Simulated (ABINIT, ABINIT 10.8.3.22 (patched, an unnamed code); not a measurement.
## MgS (Niningerite): G0W0 on several meshes in ABINIT

Wanted: mesh dependence and cost of G0W0 for MgS (Niningerite).

Calculated with ABINIT 10.8.3.22 (patched build); LDA and many-body steps on it, plane waves.

## (1) The structure

It takes space group Fm-3m (No. 225, cubic). Conventional cell: a = 5.203 Å, b = 5.203 Å, c = 5.203 Å, α = 90.00°, β = 90.00°, γ = 90.00°. Mg has 6 S at 2.60 Å nearest. Nearest to S lie 6 Mg at 2.60 Å. Farther neighbours and most contacts between anions are not listed.

The cell and positions come from the Crystallography Open Database and are kept as given unless a step says otherwise.

## (2) Empty states on the mesh, 4×4×4 mesh, 123 bands

This step: ABINIT 10.8.3.22 (patched build); DFT, LDA, plane waves, norm-conserving pseudopotentials.

The sums over transitions need many empty states on a uniform mesh; this step solves for them.

run.abi reads:

```
acell 3*1.0 Angstrom
rprim 
  0.000000000000 2.601650000000 2.601650000000
  2.601650000000 0.000000000000 2.601650000000
  2.601650000000 2.601650000000 0.000000000000
ntypat 2
znucl 12 16
natom 2
typat 1 2
xred 
  0.000000000000 0.000000000000 0.000000000000
  0.500000000000 0.500000000000 0.500000000000
pp_dirpath "pseudos"
pseudos "Mg.upf, S.upf"
ecut 38
ngkpt 4 4 4
nshiftk 1
shiftk 0 0 0
kptopt 1
chksymbreak 0
iscf -2
irdden 1
istwfk *1
nband 123
nbdbuf 10
tolwfr 1e-09
nstep 60
prtvol 0
indata_prefix "in"
outdata_prefix "out"
tmpdata_prefix "tmp"
```

Command:

```
> abinit run.abi > log
```

Numbers of over 12 decimals in the logs are rounded to 6 here.

The log of the run:

```text
.Version 10.8.3.22 of ABINIT. v10.8.2 released Aug 2026.

 Symmetries : space group Fm -3 m (#225); Bravais cF (face-center cubic)
[... echo of the input left out ...]
== DATASET  1 ==================================================================
-   mpi_nproc: 1, omp_nthreads: -1 (-1 if OMP is not activated)

--- !DatasetInfo
iteration_state: {dtset: 1, }
dimensions: {natom: 2, nkpt: 8, mband: 123, nsppol: 1, nspinor: 1, nspden: 1, mpw: 2698, }
cutoff_energies: {ecut:  38.0, pawecutdg:  -1.0, }
[...]
3.81186    3.81186    3.87193    3.87193    3.91340    3.91340    3.91340    3.94268
   4.04430    4.04430    4.04430    4.10648    4.23026    4.23026    4.30720    4.30720
   4.30720    4.37318    4.45227
 prteigrs : prtvol=0 or 1, do not print more k-points.

== END DATASET(S) ==============================================================
================================================================================

 -outvars: echo values of variables after computation  --------
            nband         123
             nkpt           8
          spgroup         225
 [... the other variables as echoed above ...]

 Calculation completed.
```

Run time: 46 s. Hardware: 1 MPI rank of Arm Neoverse V2, shared host; peak memory 0.1 GiB.

This step gave:

```yaml
gap: 2.559 eV
k_of_the_valence_top: 0, 0, 0
k_of_the_conduction_bottom: 0.5, 0.5, 0
least_direct_gap: 3.476 eV
k_points_computed: 8
lowest_point_of_the_top_converged_band_above_the_valence_top: 105.9271 eV
```

On this mesh the gap is 2.559 eV.

The density comes from a self-consistent run that is not shown.

## (3) Screening, 4×4×4 mesh, 50 bands, screening to 141.5 eV

The RPA dielectric matrix is built and inverted for each q.

This step: RPA screening on LDA, plane waves, norm-conserving pseudopotentials.

Changes to run.abi since step 2:

```diff
@@ -20,10 +20,11 @@
 chksymbreak 0
-iscf -2
-irdden 1
 istwfk *1
-nband 123
-nbdbuf 10
-tolwfr 1e-09
-nstep 60
-prtvol 0
+occopt 1
+irdwfk 1
+optdriver 3
+nband 50
+ecuteps 5.2
+inclvkb 2
+awtr 1
+symchi 1
 indata_prefix "in"
```

Command:

```
> abinit run.abi > log
```

The log of the run:

```text
.Version 10.8.3.22 of ABINIT. v10.8.2 released Aug 2026.

 Symmetries : space group Fm -3 m (#225); Bravais cF (face-center cubic)
[... echo of the input left out ...]
== DATASET  1 ==================================================================
-   mpi_nproc: 1, omp_nthreads: -1 (-1 if OMP is not activated)

--- !DatasetInfo
iteration_state: {dtset: 1, }
dimensions: {natom: 2, nkpt: 8, mband: 50, nsppol: 1, nspinor: 1, nspden: 1, mpw: 2698, }
cutoff_energies: {ecut:  38.0, pawecutdg:  -1.0, }
electrons: {nelect:   1.60000000E+01, charge:   0.00000000E+00, occopt:   1.00000000E+00, tsmear:   1.00000000E-02, }

 SCREENING: Calculation of the susceptibility and dielectric matrices

 Based on a program developped by R.W. Godby, V. Olevano, G. Onida, and L. Reining.
 Incorporated in ABINIT by V. Olevano, G.-M. Rignanese, and M. Torrent.
.Using double precision arithmetic ; gwpc =  8

[... cell and pseudopotentials left out ...]
--------------------------------------------------------------------------------

 ==== K-mesh for the wavefunctions ====
 Number of points in the irreducible wedge :     8
[... list of points left out ...]
 Together with 48 symmetry operations and time-reversal symmetry
 yields    64 points in the full Brillouin Zone.

 ==== Q-mesh for the screening function ====
 Number of points in the irreducible wedge :     8
[... list of points left out ...]
 Together with 48 symmetry operations and time-reversal symmetry
 yields    64 points in the full Brillouin Zone.

 setmesh: FFT mesh size selected  =    27x   27x   27
          total number of points  =        19683

 vcoul_init : cutoff-mode = AUXILIARY_FUNCTION
 q-points for optical limit:   1
     1)      0.000010    0.000020    0.000030

- screening: taking advantage of time-reversal symmetry
- Maximum band index for partially occupied states nbvw = 8
- Remaining bands to be divided among processors   nbcw = 42
- Number of bands treated by each node ~42

 Number of electrons calculated from density =   16.0000; Expected =   16.0000
 average of density, n =  0.067320
 r_s =    1.5249
 omega_plasma =   25.0282 [eV]

 calculating chi0 at frequencies [eV] :
  1    0.000000E+00    0.000000E+00
  2    0.000000E+00    2.502816E+01

--------------------------------------------------------------------------------
  q-point number  1        q = ( 0.000000, 0.000000, 0.000000) [r.l.u.]
--------------------------------------------------------------------------------
[... chi0 elements left out ...]
 For q-point:  0.000010 0.000020 0.000030
  dielectric constant =   6.5251
  dielectric constant without local fields =   7.5165

  Average fulfillment of the sum rule on Im[epsilon] for q-point    1 :     48.43  [%]
[... wings left out ...]
  q-point number  2        q = ( 0.250000, 0.000000, 0.000000) [r.l.u.]
--------------------------------------------------------------------------------
[... chi0 elements left out ...]
  Average fulfillment of the sum rule on Im[epsilon] for q-point    2 :     58.71  [%]

 [... 6 further q-points ...]
```

Wall time 15 s (1 MPI rank); peak memory 0.21 GiB.

This step gave:

```yaml
eps_infinity_with_local_fields_on_this_mesh_along_the_program_s_q_direction: 6.525
the_same_without_local_fields: 7.516
plasma_frequency: 25.03 eV
plane_waves_in_the_screening_matrix: 137
```

Local fields lower ε∞ by 13 %. On a Γ-centred mesh this coarse the value itself is usually too large, while a short band sum pulls it down.

## (4) 4×4×4

The self-energy is evaluated for the states that the input lists, and the levels follow from it, in one-shot runs by the linearised quasiparticle equation.

This step: G0W0 on LDA, plane waves, norm-conserving pseudopotentials.

Changes to run.abi since step 3:

```diff
@@ -23,8 +23,17 @@
 irdwfk 1
-optdriver 3
+optdriver 4
 nband 50
+gwcalctyp 0
+ecutsigx 38
+symsigma 1
+nkptgw 2
+kptgw 
+  0.0000000000 0.0000000000 0.0000000000
+  0.5000000000 0.5000000000 0.0000000000
+bdgw 
+  6 12
+  7 10
 ecuteps 5.2
-inclvkb 2
-awtr 1
-symchi 1
+irdscr 1
+ppmodel 1
 indata_prefix "in"
```

Command:

```
> abinit run.abi > log
```

The log of the run:

```text
.Version 10.8.3.22 of ABINIT. v10.8.2 released Aug 2026.

 Symmetries : space group Fm -3 m (#225); Bravais cF (face-center cubic)
[... echo of the input left out ...]
== DATASET  1 ==================================================================
-   mpi_nproc: 1, omp_nthreads: -1 (-1 if OMP is not activated)

--- !DatasetInfo
iteration_state: {dtset: 1, }
dimensions: {natom: 2, nkpt: 8, mband: 50, nsppol: 1, nspinor: 1, nspden: 1, mpw: 2698, }
cutoff_energies: {ecut:  38.0, pawecutdg:  -1.0, }
electrons: {nelect:   1.60000000E+01, charge:   0.00000000E+00, occopt:   1.00000000E+00, tsmear:   1.00000000E-02, }

 SIGMA: Calculation of the GW corrections

 Based on a program developped by R.W. Godby, V. Olevano, G. Onida, and L. Reining.
 Incorporated in ABINIT by V. Olevano, G.-M. Rignanese, and M. Torrent.
.Using double precision arithmetic ; gwpc =  8

[... cell and pseudopotentials left out ...]
--------------------------------------------------------------------------------

 ==== K-mesh for the wavefunctions ====
 Number of points in the irreducible wedge :     8
[... list of points left out ...]
 Together with 48 symmetry operations and time-reversal symmetry
 yields    64 points in the full Brillouin Zone.

 ==== Q-mesh for screening function ====
 Number of points in the irreducible wedge :     8
[... list of points left out ...]
 Together with 48 symmetry operations and time-reversal symmetry
 yields    64 points in the full Brillouin Zone.

 vcoul_init : cutoff-mode = AUXILIARY_FUNCTION
 q-points for optical limit:   1
     1)      0.000010    0.000020    0.000030
 setmesh: FFT mesh size selected  =    40x   40x   40
          total number of points  =        64000

 Number of electrons calculated from density =   16.0000; Expected =   16.0000
 average of density, n =  0.067320
 r_s =    1.5249
 omega_plasma =   25.0282 [eV]

 === KS Band Gaps ===
  >>>> For spin  1
   Minimum direct gap =   3.4763 [eV], located at k-point      :   0.0000  0.0000  0.0000
   Fundamental gap    =   2.5588 [eV], Top of valence bands at :   0.0000  0.0000  0.0000
                                       Bottom of conduction at :   0.5000  0.5000  0.0000
 SIGMA fundamental parameters:
 PLASMON POLE MODEL  1
 number of plane-waves for SigmaX                 2685
 number of plane-waves for SigmaC and W            137
 number of plane-waves for wavefunctions          2685
 number of bands                                    50
 number of independent spin polarizations            1
 number of spinorial components                      1
 number of k-points in IBZ                           8
 number of q-points in IBZ                           8
 number of symmetry operations                      48
 number of k-points in BZ                           64
 number of q-points in BZ                           64
 number of frequencies for dSigma/dE                 9
 frequency step for dSigma/dE [eV]                0.25
 number of omega for Sigma on real axis              0
 max omega for Sigma on real axis  [eV]           0.00
 zcut for avoiding poles [eV]                     0.10

 EPSILON^-1 parameters (SCR file):
 dimension of the eps^-1 matrix on file            137
 dimension of the eps^-1 matrix used               137
 number of plane-waves for wavefunctions          2685
 number of bands                                    50
 number of q-points in IBZ                           8
 number of frequencies                               2
 number of real frequencies                          1
 number of imag frequencies                          1

 matrix elements of self-energy operator (all in [eV])

 Perturbative Calculation

--- !SelfEnergy_ee
iteration_state: {dtset: 1, }
kpoint     : [   0.000,    0.000,    0.000, ]
spin       : 1
KS_gap     :    3.476
QP_gap     :    5.109
Delta_QP_KS:    1.633
data: !SigmaeeData |
     Band     E0 <VxcDFT>   SigX SigC(E0)      Z dSigC/dE  Sig(E)    E-E0       E
        6   4.124 -13.284 -16.382   2.080   0.783  -0.277 -14.081  -0.797   3.327
        7   4.124 -13.284 -16.382   2.080   0.783  -0.277 -14.081  -0.797   3.327
        8   4.124 -13.284 -16.382   2.080   0.783  -0.277 -14.081  -0.797   3.327
        9   7.600 -11.356  -6.443  -3.879   0.809  -0.237 -10.521   0.836   8.436
       10  11.957  -9.766  -4.442  -4.155   0.810  -0.234  -8.818   0.948  12.904
       11  11.957  -9.766  -4.442  -4.155   0.810  -0.234  -8.818   0.948  12.904
       12  11.957  -9.766  -4.442  -4.155   0.810  -0.234  -8.818   0.948  12.904

--- !SelfEnergy_ee
iteration_state: {dtset: 1, }
kpoint     : [   0.500,    0.500,    0.000, ]
spin       : 1
KS_gap     :    4.261
QP_gap     :    6.079
Delta_QP_KS:    1.818
data: !SigmaeeData |
     Band     E0 <VxcDFT>   SigX SigC(E0)      Z dSigC/dE  Sig(E)    E-E0       E
        7   2.422 -12.459 -16.032   2.452   0.778  -0.285 -13.332  -0.872   1.550
        8   2.422 -12.459 -16.032   2.452   0.778  -0.285 -13.332  -0.872   1.550
        9   6.683 -10.852  -6.192  -3.503   0.817  -0.224  -9.906   0.946   7.629
       10   8.392  -8.957  -4.414  -3.654   0.821  -0.217  -8.227   0.730   9.121

== END DATASET(S) ==============================================================
================================================================================

 -outvars: echo values of variables after computation  --------
           etotal      0.0000000000E+00
            nband          50
             nkpt           8
          spgroup         225
 [... the other variables as echoed above ...]

 Calculation completed.
```

Run time: 6.5 s. Hardware: 1 MPI rank; peak memory 0.22 GiB.

Numbers from this step:

* G0W0 gap on the points computed: 4.302 eV
* starting gap on the mesh: 2.559 eV
* k of the valence top: 0, 0, 0
* k of the conduction bottom: 0.5, 0.5, 0
* Z at the valence top: 0.783
* Z at the conduction bottom: 0.817
* least direct G0W0 gap on the computed points: 5.109 eV

The gap on the mesh goes from 2.56 eV to 4.30 eV, a correction of +1.74 eV.

## (5) Empty states on the mesh, 6×6×6 mesh, 54 bands

This step: DFT, LDA, plane waves, norm-conserving pseudopotentials.

Changes to run.abi since step 4:

```diff
@@ -15,3 +15,3 @@
 ecut 38
-ngkpt 4 4 4
+ngkpt 6 6 6
 nshiftk 1
@@ -20,20 +20,10 @@
 chksymbreak 0
+iscf -2
+irdden 1
 istwfk *1
-occopt 1
-irdwfk 1
-optdriver 4
-nband 50
-gwcalctyp 0
-ecutsigx 38
-symsigma 1
-nkptgw 2
-kptgw 
-  0.0000000000 0.0000000000 0.0000000000
-  0.5000000000 0.5000000000 0.0000000000
-bdgw 
-  6 12
-  7 10
-ecuteps 5.2
-irdscr 1
-ppmodel 1
+nband 54
+nbdbuf 4
+tolwfr 1e-09
+nstep 60
+prtvol 0
 indata_prefix "in"
```

Command:

```
> abinit run.abi > log
```

The log of the run:

```text
.Version 10.8.3.22 of ABINIT. v10.8.2 released Aug 2026.

 Symmetries : space group Fm -3 m (#225); Bravais cF (face-center cubic)
[... echo of the input left out ...]
== DATASET  1 ==================================================================
-   mpi_nproc: 1, omp_nthreads: -1 (-1 if OMP is not activated)

--- !DatasetInfo
iteration_state: {dtset: 1, }
dimensions: {natom: 2, nkpt: 16, mband: 54, nsppol: 1, nspinor: 1, nspden: 1, mpw: 2698, }
cutoff_energies: {ecut:  38.0, pawecutdg:  -1.0, }
[...]
1.66779    1.66779    1.66779    1.73049    1.88175    1.88175    1.88175    2.00131
   2.00131    2.00131    2.01180    2.01180    2.01180    2.06964    2.07126    2.07126
   2.07126    2.10322    2.10322    2.10322    2.17275    2.19204
 prteigrs : prtvol=0 or 1, do not print more k-points.

== END DATASET(S) ==============================================================
================================================================================

 -outvars: echo values of variables after computation  --------
            nband          54
             nkpt          16
          spgroup         225
 [... the other variables as echoed above ...]

 Calculation completed.
```

Elapsed: 32 s, on 1 MPI rank; peak memory 0.09 GiB.

This step gave:

```yaml
gap: 2.559 eV
k_of_the_valence_top: 0, 0, 0
k_of_the_conduction_bottom: 0.5, 0.5, 0
least_direct_gap: 3.476 eV
k_points_computed: 16
lowest_point_of_the_top_converged_band_above_the_valence_top: 52.0287 eV
```

On this mesh the gap is 2.559 eV.

[end of part 1 of 2]

[Paths, hosts, dates, memory and timing lines, banners, echoed tables and standing remarks are left out of the program output.]

[Logs are printed without paths, hosts, clocks, repeated set-up lines and the standing remarks that a program may print on its own settings, such as how far it seeks lower states.]

[Runs of the session that timed out or met a known fault of the program may be left out.]

[Hosts, paths, dates, database ids (printed as entryN), source tags and the programs' standing remarks are cut or masked in the printed files.]

[G0W0 gaps are taken among the corrected bands and points alone; a level outside them can change the order at an edge.]

[Where the unnamed code stands beside ABINIT at settings called matched, ABINIT's density can come from a denser mesh and the files from another edition; pairs whose starting gaps differed by over 0.03 eV were left out, so agreement reads better than it is.]
